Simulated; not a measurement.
# Collinear magnetic orders of hypothetical LiMnCl3

A self-consistent run ends on one state, which hangs on the start. Several orders of hypothetical LiMnCl3 are therefore started and their energies compared.

Method: LDA with U = 2.4 eV on Mn d; plane-wave spin-polarised DFT, collinear, default PAW files, relaxation of atoms and cell.

**1. The starting structure**

It takes space group Pm-3m (No. 221, cubic). The conventional cell has a = 3.718 Å, b = 3.718 Å, c = 3.718 Å, α = 90.00°, β = 90.00°, γ = 90.00°. Nearest to Li lie 12 Cl at 2.63 Å. Nearest to Mn lie 6 Cl at 1.86 Å. Nearest to Cl lie 2 Mn at 1.86 Å and 4 Li at 2.63 Å. invented: RbMnF3 (Pm-3m) with Li for Rb, Cl for F. Farther neighbours and most contacts between anions are not listed.

**2. A first, coarse relaxation**

Lattice and positions are set free, within the symmetry that the program keeps.

input.yaml reads:

```yaml
crystal:
  lattice:
    - [3.71761, 0.0, 0.0]
    - [0.0, 3.71761, 0.0]
    - [0.0, 0.0, 3.71761]
  atoms:
    - { symbol: Li, position: [0.0, 0.0, 0.0] }
    - { symbol: Mn, position: [0.5, 0.5, 0.5], spin: 4.5 }
    - { symbol: Cl, position: [0.5, 0.0, 0.5] }
    - { symbol: Cl, position: [0.5, 0.5, 0.0] }
    - { symbol: Cl, position: [0.0, 0.5, 0.5] }
magnetization:
  spin_polarized: true
kpoints:
  mp_grid: { grid: [6, 6, 6] }
hamiltonian:
  xc: lda
  hubbard: { sites: [{ species: Mn, l: d, u_eff: 2.4 }] }
scf:
  occupations: { method: fermi_dirac, width: 0.1 }
  lower_state_search: "off"
relax:
  adjacent_minimum: "off"
  f_tol: 0.05
  max_steps: 40
  cell: { stress_tol: 0.5 }
```

Started as:

```console
dft run input.yaml --threads 2 --pin off --max-ram 5120MiB --backend cpu --events-out ev --progress --plain --runs-dir out
```

Numbers of over 12 decimals in the logs are rounded to 6 here.

Log:

```text
Li: projections on atomic orbitals take those of the free atom 1s2 2s1, of charge +0.00 (hamiltonian.pseudopotentials.projection_atoms); the dataset's partial waves leave at most 8.9e-11 of an orbital's norm unspanned inside its sphere
Mn: projections on atomic orbitals take those of the free atom [Ne] 3s2 3p6 3d5 4s2, of charge +0.00 (hamiltonian.pseudopotentials.projection_atoms); the dataset's partial waves leave at most 9.0e-7 of an orbital's norm unspanned inside its sphere
Cl: projections on atomic orbitals take those of the free atom [Ne] 3s2 3p5, of charge +0.00 (hamiltonian.pseudopotentials.projection_atoms); the dataset's partial waves leave at most 2.1e-7 of an orbital's norm unspanned inside its sphere
Engine: dft, aarch64-unknown-linux-gnu
Pseudopotentials: kind: paw
Pseudopotential: Li, paw, valence charge 3, recommended cutoff 420 eV (normal), Li.paw
Pseudopotential: Mn, paw, valence charge 15, recommended cutoff 420 eV (normal), Mn.paw
Pseudopotential: Cl, paw, valence charge 7, recommended cutoff 420 eV (normal), Cl.paw
Functional definition: SPW92
  exchange = slater_x
  correlation = pw_c
Crystal: 5 atoms, lattice volume = 51.380 Å³
Basis set: ecut = 420 eV, 1021 PW (Γ)
Bands: 27, of which v1, the nominal top of the filled ones, is band 20 counted from 1 (19 counted from 0)
Symmetry: 48 space group operations
Space group: Pm-3m (ITA 221), of the structure as read, at distance tolerance 3.7e-5 Å
Magnetic group: BNS 221.92 (UNI 1594), of the structure as read, at distance tolerance 3.7e-5 Å
k-points: 20 of 216
Non-local potential: Li, projectors of the file, l = 0: 3, l = 1: 2, l = 2: 1
Non-local potential: Mn, projectors of the file, l = 0: 3, l = 1: 2, l = 2: 3, l = 3: 1
Non-local potential: Cl, projectors of the file, l = 0: 2, l = 1: 2, l = 2: 2
PAW form: soft (Blöchl's): semilocal exchange-correlation on the pseudo side does not see the compensation charge
PAW frozen core: Mn, regenerated for the run's functional, and the local potential with it (the file was generated under x = pbe(κ = 0.804, μ = 0.219515), c = pbe(β = 0.066725))
PAW frozen core: Cl, regenerated for the run's functional, and the local potential with it (the file was generated under x = pbe(κ = 0.804, μ = 0.219515), c = pbe(β = 0.066725))
PAW one-centre angular grid: Li, 110 points (default); XC on 64 Gauss nodes
PAW one-centre angular grid: Mn, 590 points (default); XC on 64 Gauss nodes
PAW one-centre angular grid: Cl, 110 points (default); XC on 64 Gauss nodes
Initial density: superposition of atomic densities (chi_scale 0.1, normalization cell, long waves kept (reshape's long-wave potential 0.00 eV rms))
Starting moments: Σ|m| = 4.5 μB on 1 of 5 sites
Initial wavefunctions: pseudopotential atomic-orbital guess
Functional: x = slater, c = lda
SCF iter   1: F=—  HF=-7175.443443 eV  |F-HF|=—  |Δ(HF+E_count)|=         —  Δρ=3.59e-1 (↑7.22e-2 ↓3.59e-1)  dr2=9.46e1  dr2_m=1.09e1  M=1.377 μB ∫|m|=1.431 μB  β_m=0.30  ethr=3.10e-3  ⟨swp⟩=6.2  Hψ=5086  notcnv=0
preconditioner: auto → Kerker (q_TF=auto, 2.606 Å⁻¹)  [metal: Δε(μ)=0.017 eV  Ē_g=14.299 eV  σ=0.100 eV  W_gap=0.04  n_scr=18 (ndim 8)  ℏωp=27.9 eV  f_vac=0.001  D(μ)=4.31/eV (n_scr^D=56)]
spin=Collinear: Kerker preconditioning applied to the charge; magnetization (m = ρ↑ − ρ↓) channel mixes plain (no charge-response kernel on spin).
SCF iter   2: F=—  HF=-7165.350586 eV  |F-HF|=—  |Δ(HF+E_count)|=    1.01e1  Δρ=9.88e-2 (↑9.88e-2 ↓7.47e-2)  dr2=2.56e0  dr2_m=2.99e0  M=2.866 μB ∫|m|=2.919 μB  β_m=0.30  ethr=3.10e-3  ⟨swp⟩=4.0  Hψ=2990  notcnv=0  defer=52
Mixer restart at iter 2: flushing history
[...]
relax step   4: F+E_penalty+E_count = -7176.70080005 eV  Δ(F+E_penalty+E_count) = -2.227e0 eV  max|allowed force component| = 2.005e-29 eV/Å  Δτ_max = 0.0000 Å  P = +25.517 GPa  Ω = 77.634 Å³  energy of the carried Pulay correction = -4.814e-3 eV  (8 SCF iters, dr2 threshold 5.00e-7 eV, accepted)
[...]
relax step   6: F+E_penalty+E_count = -7178.42562502 eV  Δ(F+E_penalty+E_count) = -5.116e-1 eV  max|allowed force component| = 2.731e-29 eV/Å  Δτ_max = 0.0000 Å  P = +0.189 GPa  Ω = 99.451 Å³  energy of the carried Pulay correction = -7.573e-3 eV  (7 SCF iters, dr2 threshold 5.00e-7 eV, accepted)
[...]
relax step   8: F+E_penalty+E_count = -7179.42877184 eV  Δ(F+E_penalty+E_count) = -2.906e-1 eV  max|allowed force component| = 5.348e-29 eV/Å  Δτ_max = 0.0000 Å  P = +3.419 GPa  Ω = 107.476 Å³  energy of the carried Pulay correction = -9.519e-4 eV  (7 SCF iters, dr2 threshold 5.00e-7 eV, accepted)
[...]
relax step  10: F+E_penalty+E_count = -7179.50672198 eV  Δ(F+E_penalty+E_count) = -2.364e-3 eV  max|allowed force component| = 3.423e-30 eV/Å  Δτ_max = 0.0000 Å  P = +0.077 GPa  Ω = 114.988 Å³  stress off target by 7.71e-2 GPa  SCF on the basis re-selected at this cell (its energy is not comparable with the rows above)  (5 SCF iters)
basis re-selected at this cell: Δ(F+E_penalty+E_count) = -2.364e-3 eV, ΔP = +0.027 GPa vs the last step (what re-selecting the basis moved, of the pressure what is left beyond the Pulay correction that the steps carried, after the strain that the cell walked since its last selection, with what the two solves' SCF thresholds leave and, on support functions, any second-order correction that the steps lacked; it is no measure of the basis error at this ecutwfc). The dense FFT grid was sized anew with the basis: this SCF ran on 36×36×36 points, the steps before it on 32×32×32, so part of this shift can come from that change (see relax.cell in the input reference). [rest of the remark cut]
SCF converged after 5 iterations
Magnetization: 4.9999 μB (22.0000 up, 17.0000 down)
Absolute magnetization: 4.9999 μB (∫|ρ↑−ρ↓|, with the PAW one-centre terms)
Spin contamination: 0.0056 ħ² per cell (⟨S²⟩ above its minimum at these occupations)
Per-site moments (μB) at R_I (Å): [(0.00275973, 1.418382), (4.315500, 1.002948), (0.073555, 1.002948), (0.073555, 1.002948), (0.073555, 1.002948)]
Free energy (F): -7179.506722 eV
Harris-Foulkes:  -7179.506722 eV  (|F-HF|=4.98e-10)
Internal energy: -7179.506660 eV  (E = F + TS)
E sigma→0 (E₀):  -7179.506691 eV
Entropy (-TS):   -0.000062 eV (-0.012 meV/atom)
Fermi energy:    5.050511 eV
--- Per-component energies (eV) ---
  E_band       = -551.452497
  E_kinetic    = 803.779614
  E_local      = -4287.825307  (includes V_loc(G=0)·N_el)
  E_nonlocal   = 315.337600
  E_hartree    = 1728.122644
  E_xc         = -437.651445
  E_vxc        = -518.816000  (∫ρ·V_xc dr)
  E_hubbard    = 0.437934  (on-site DFT+U / exact-exchange correction)
  E_vhub       = -5.518559  (the Hubbard potential's part of the band-sum identity)
  E_paw        = -3143.533569  (= ΣΔE_a)
  E_vpaw       = -314.653750  (= ΣTr[D̂ρ^β])
  E_aug_tail   = 0.000303  (compensation charges beyond the density's cutoff)
  E_ewald      = -2159.129862
  E_core_change = 0.955428  (= ΣΔE_core)
  E_smearing   = -0.000062  (= −TS)
  E_closure    = -0.000000  (closes the sum)
  Σ components = -7179.506722   (vs F -7179.506722, Δ=0.00e0)
--- Forces (eV/Å), atoms counted from 1 ---
  atom   1  Li    -0.00000000     0.00000000    -0.00000000
  atom   2  Mn    -0.00000000    -0.00000000     0.00000000
  atom   3  Cl    -0.00000000    -0.00000000     0.00000000
  atom   4  Cl    -0.00000000    -0.00000000    -0.00000000
  atom   5  Cl    -0.00000000    -0.00000000    -0.00000000
  max |Σ_I F_I| component: 6.87e-30 eV/Å
--- Stress (GPa, compression-positive) ---
        0.077142      -0.000000      -0.000000
       -0.000000       0.077142      -0.000000
       -0.000000      -0.000000       0.077142
  P = ⅓ Tr σ = 0.0771 GPa (0.771 kbar)
Occupation matrices written to <dir>
--- Relaxed structure (8 steps of the walk, 8 accepted, 2 SCFs on fresh bases) ---
  F+E_penalty+E_count = -7179.50672198 eV   max|allowed force component| = 3.423e-30 eV/Å   (the final SCF, on the basis selected at the relaxed cell)
  cell:  # Å, volume = 114.9881 Å³
    - [4.862776, 0, 0]
    - [0, 4.862776, 0.0]
    - [0, 0.0, 4.862776]
  atoms:
    - { symbol: Li, position: [0, 0, 0] }
    - { symbol: Mn, position: [0.5, 0.5, 0.5] }
    - { symbol: Cl, position: [0.5, 0, 0.5] }
    - { symbol: Cl, position: [0.5, 0.5, 0] }
    - { symbol: Cl, position: [0, 0.5, 0.5] }
```

The job ended after 23 s (2 threads of Arm Neoverse V2, shared host; peak memory 0.47 GiB).

Step by step:

```tsv
step	energy less that of the first step (eV)	largest force component (eV/Å)	pressure (GPa)	volume (Å³)
1	0.0000	0.0000	147.15	51.38
2	-5.5454	0.0000	84.32	59.27
3	-9.0515	0.0000	50.11	67.92
4	-11.2788	0.0000	25.52	77.63
5	-12.4921	0.0000	14.37	87.95
6	-13.0036	0.0000	0.19	99.45
7*	-13.7161	0.0000	8.52	99.45
8	-14.0068	0.0000	3.42	107.48
9	-14.0823	0.0000	0.05	114.99
10*	-14.0847	0.0000	0.08	114.99
```

Relaxation steps marked * repeat the geometry before them on a plane-wave basis chosen anew for their cell, so energy and pressure can jump there.

Forces are held to the 48 operations that the run works with; a distortion that breaks them can't arise in this run.

```tsv
cell as run	before	after	change
a (Å)	3.718	4.863	+30.8 %
b (Å)	3.718	4.863	+30.8 %
c (Å)	3.718	4.863	+30.8 %
volume (Å³/atom)	10.28	23.00	+123.8 %
```

The relaxed structure:

```xyz
5
Lattice="4.8628 0.0000 0.0000 0.0000 4.8628 0.0000 0.0000 0.0000 4.8628" Properties=species:S:1:pos:R:3 pbc="T T T"
Li    0.0000    0.0000    0.0000
Mn    2.4314    2.4314    2.4314
Cl    2.4314    0.0000    2.4314
Cl    2.4314    2.4314    0.0000
Cl    0.0000    2.4314    2.4314
```

The relaxation ends with a pressure of 0.08 GPa.

**3. Relaxation**

This relaxation starts from the cell in which the run before ended, with a plane-wave basis chosen for that cell.

input.yaml, the sections that differ from step 2:

```yaml
crystal:
  lattice:
    - [4.86277583, 0.0, 0.0]
    - [0.0, 4.86277583, 0.0]
    - [0.0, 0.0, 4.86277583]
  atoms:
    - { symbol: Li, position: [0.0, 0.0, 0.0] }
    - { symbol: Mn, position: [0.5, 0.5, 0.5], spin: 4.5 }
    - { symbol: Cl, position: [0.5, 0.0, 0.5] }
    - { symbol: Cl, position: [0.5, 0.5, 0.0] }
    - { symbol: Cl, position: [0.0, 0.5, 0.5] }
relax:
  adjacent_minimum: "off"
  f_tol: 0.01
  max_steps: 60
  cell: {}
# magnetization, kpoints, hamiltonian, scf: as in step 2
```

Log:

```text
[...]
Crystal: 5 atoms, lattice volume = 114.988 Å³
Basis set: ecut = 420 eV, 2301 PW (Γ)
Bands: 27, of which v1, the nominal top of the filled ones, is band 20 counted from 1 (19 counted from 0)
Symmetry: 48 space group operations
[...]
k-points: 20 of 216
[...]
Starting moments: Σ|m| = 4.5 μB on 1 of 5 sites
[...]
SCF iter   1: F=—  HF=-7194.871046 eV  |F-HF|=—  |Δ(HF+E_count)|=         —  Δρ=3.28e-1 (↑8.68e-2 ↓3.28e-1)  dr2=2.35e2  dr2_m=1.66e1  M=1.025 μB ∫|m|=1.028 μB  β_m=0.30  ethr=3.10e-3  ⟨swp⟩=6.0  Hψ=4858  notcnv=0
[...]
SCF iter  12: F=-7179.506722 eV  HF=-7179.506722 eV  |F-HF|=1.01e-8  |Δ(HF+E_count)|=   1.22e-7  Δρ=2.71e-6 (↑2.71e-6 ↓2.17e-6)  dr2=3.23e-8  dr2_m=8.76e-10  M=5.000 μB ∫|m|=5.000 μB  ethr=2.56e-10  ⟨swp⟩=4.0  Hψ=3413  notcnv=0
SCF 1 converged in 12 iterations: F = -7179.506722 eV  dr2 = 3.23e-8
[...]
relax step   1: F+E_penalty+E_count = -7179.50672197 eV  Δ(F+E_penalty+E_count) = +0.000e0 eV  max|allowed force component| = 1.096e-28 eV/Å  Δτ_max = 0.0000 Å  P = +0.077 GPa  Ω = 114.988 Å³  (12 SCF iters, dr2 threshold 1.00e-7 eV, accepted)
[...]
relax step   2: F+E_penalty+E_count = -7179.50675920 eV  Δ(F+E_penalty+E_count) = -3.723e-5 eV  max|allowed force component| = 4.983e-30 eV/Å  Δτ_max = 0.0000 Å  P = +0.022 GPa  Ω = 115.137 Å³  energy of the carried Pulay correction = -8.829e-6 eV  (5 SCF iters, dr2 threshold 1.49e-8 eV, accepted)
[...]
relax step   3: F+E_penalty+E_count = -7179.50677425 eV  Δ(F+E_penalty+E_count) = -1.505e-5 eV  max|allowed force component| = 2.276e-29 eV/Å  Δτ_max = 0.0000 Å  P = +0.022 GPa  Ω = 115.137 Å³  stress off target by 2.23e-2 GPa  SCF on the basis re-selected at this cell (its energy is not comparable with the rows above)  (5 SCF iters)
[...]
SCF converged after 5 iterations
Magnetization: 4.9999 μB (22.0000 up, 17.0000 down)
Absolute magnetization: 4.9999 μB (∫|ρ↑−ρ↓|, with the PAW one-centre terms)
[...]
Per-site moments (μB) at R_I (Å): [(0.00274347, 1.418992), (4.316745, 1.003379), (0.073381, 1.003379), (0.073381, 1.003379), (0.073381, 1.003379)]
Free energy (F): -7179.506774 eV
[...]
Internal energy: -7179.506714 eV  (E = F + TS)
E sigma→0 (E₀):  -7179.506744 eV
Entropy (-TS):   -0.000060 eV (-0.012 meV/atom)
Fermi energy:    5.035394 eV
[...]
--- Stress (GPa, compression-positive) ---
        0.022302      -0.000000       0.000000
       -0.000000       0.022302       0.000000
        0.000000       0.000000       0.022302
  P = ⅓ Tr σ = 0.0223 GPa (0.223 kbar)
Occupation matrices written to <dir>
--- Relaxed structure (2 steps of the walk, 2 accepted, 1 SCFs on fresh bases) ---
[...]
cell:  # Å, volume = 115.1365 Å³
    - [4.864868, 0, 0]
    - [0, 4.864868, 0]
    - [0, 0, 4.864868]
  atoms:
    - { symbol: Li, position: [0, 0, 0] }
    - { symbol: Mn, position: [0.5, 0.5, 0.5] }
    - { symbol: Cl, position: [0.5, 0, 0.5] }
    - { symbol: Cl, position: [0.5, 0.5, 0] }
    - { symbol: Cl, position: [0, 0.5, 0.5] }
```

It took 10 s on 2 threads; peak memory 0.47 GiB.

Little changed from the start: no atom moved by 0.005 Å and no cell edge by 0.1 %.

**4. Start 1: ferro +**

The first start has every moment pointing the same way.

input.yaml, the sections that differ from step 3:

```yaml
crystal:
  lattice:
    - [4.86486787, 0.0, 0.0]
    - [0.0, 4.86486787, 0.0]
    - [0.0, 0.0, 4.86486787]
  atoms:
    - { symbol: Li, position: [0.0, 0.0, 0.0] }
    - { symbol: Mn, position: [0.5, 0.5, 0.5], spin: 4.5 }
    - { symbol: Cl, position: [0.5, 0.0, 0.5] }
    - { symbol: Cl, position: [0.5, 0.5, 0.0] }
    - { symbol: Cl, position: [0.0, 0.5, 0.5] }
scf:
  occupations: { method: fermi_dirac, width: 0.1 }
checkpoint:
  write: ground.run
  compress: false
  write_wavefunctions: false
  write_every: 100000
# magnetization, kpoints, hamiltonian: as in step 3
# relax: removed
```

Log:

```text
[...]
Crystal: 5 atoms, lattice volume = 115.137 Å³
Basis set: ecut = 420 eV, 2301 PW (Γ)
Bands: 27, of which v1, the nominal top of the filled ones, is band 20 counted from 1 (19 counted from 0)
Symmetry: 48 space group operations
[...]
k-points: 20 of 216
[...]
Starting moments: Σ|m| = 4.5 μB on 1 of 5 sites
[...]
SCF iter   1: F=—  HF=-7194.688430 eV  |F-HF|=—  |Δ(HF+E_count)|=         —  Δρ=3.33e-1 (↑8.03e-2 ↓3.33e-1)  dr2=2.35e2  dr2_m=1.81e1  M=1.136 μB ∫|m|=1.176 μB  β_m=0.30  ethr=3.10e-3  ⟨swp⟩=6.0  Hψ=4853  notcnv=0
[...]
SCF iter   4: F=—  HF=-7178.954491 eV  |F-HF|=—  |Δ(HF+E_count)|=   4.50e-1  Δρ=1.48e-2 (↑1.48e-2 ↓7.47e-3)  dr2=2.58e-1  dr2_m=1.12e-1  M=4.997 μB ∫|m|=4.997 μB  β_m=0.30  ethr=3.10e-3  ⟨swp⟩=3.3  Hψ=2614  notcnv=0  defer=10
[...]
spin-set hold released at iteration 4 (site moments contracting): the magnetisation degrees of freedom join the quasi-Newton model from the next iteration; the mixer history was flushed
SCF iter   5: F=—  HF=-7179.214041 eV  |F-HF|=—  |Δ(HF+E_count)|=   2.60e-1  Δρ=7.83e-3 (↑7.83e-3 ↓7.57e-3)  dr2=1.38e-1  dr2_m=5.13e-2  M=4.999 μB ∫|m|=4.999 μB  β_m=0.61  ethr=6.63e-4  ⟨swp⟩=2.2  Hψ=1521  notcnv=0  defer=12
[...]
SCF iter  13: F=-7179.506774 eV  HF=-7179.506774 eV  |F-HF|=1.58e-10  |Δ(HF+E_count)|=   3.70e-8  Δρ=2.08e-6 (↑2.08e-6 ↓1.23e-6)  dr2=1.06e-8  dr2_m=4.17e-10  M=5.000 μB ∫|m|=5.000 μB  ethr=2.56e-10  ⟨swp⟩=5.5  Hψ=3622  notcnv=0
SCF 1 converged in 13 iterations: F = -7179.506774 eV  dr2 = 1.06e-8
[...]
SCF converged after 13 iterations
Magnetization: 4.9999 μB (22.0000 up, 17.0000 down)
Absolute magnetization: 4.9999 μB (∫|ρ↑−ρ↓|, with the PAW one-centre terms)
[...]
Per-site moments (μB) at R_I (Å): [(0.00274344, 1.418992), (4.316745, 1.003379), (0.073380, 1.003379), (0.073380, 1.003379), (0.073380, 1.003379)]
Free energy (F): -7179.506774 eV
[...]
Internal energy: -7179.506714 eV  (E = F + TS)
E sigma→0 (E₀):  -7179.506744 eV
Entropy (-TS):   -0.000060 eV (-0.012 meV/atom)
Fermi energy:    5.035450 eV
[...]
Occupation matrices written to <dir>
```

Run time: 5.2 s. Hardware: 2 threads; peak memory 0.44 GiB.

Site moment by atom:

```tsv
atom	site moment (μB)
Li1	0.00
Mn2	4.32
Cl3	0.07
Cl4	0.07
Cl5	0.07
```

The run ends ferromagnetic, with moments up to 4.32 μB.

[end of part 1 of 2]

[Logs and program files are shortened in this print: banners, set-up blocks, solver, clock and traceback lines can be left out without a mark of their own.]

[Logs are printed without paths, hosts, clocks, repeated set-up lines and the standing remarks that a program may print on its own settings, such as how far it seeks lower states.]

[Hosts, paths, dates, database ids (printed as entryN), source tags and the programs' standing remarks are cut or masked in the printed files.]

[Where a cell is said to come from a database of computed structures, the database is the Materials Project.]
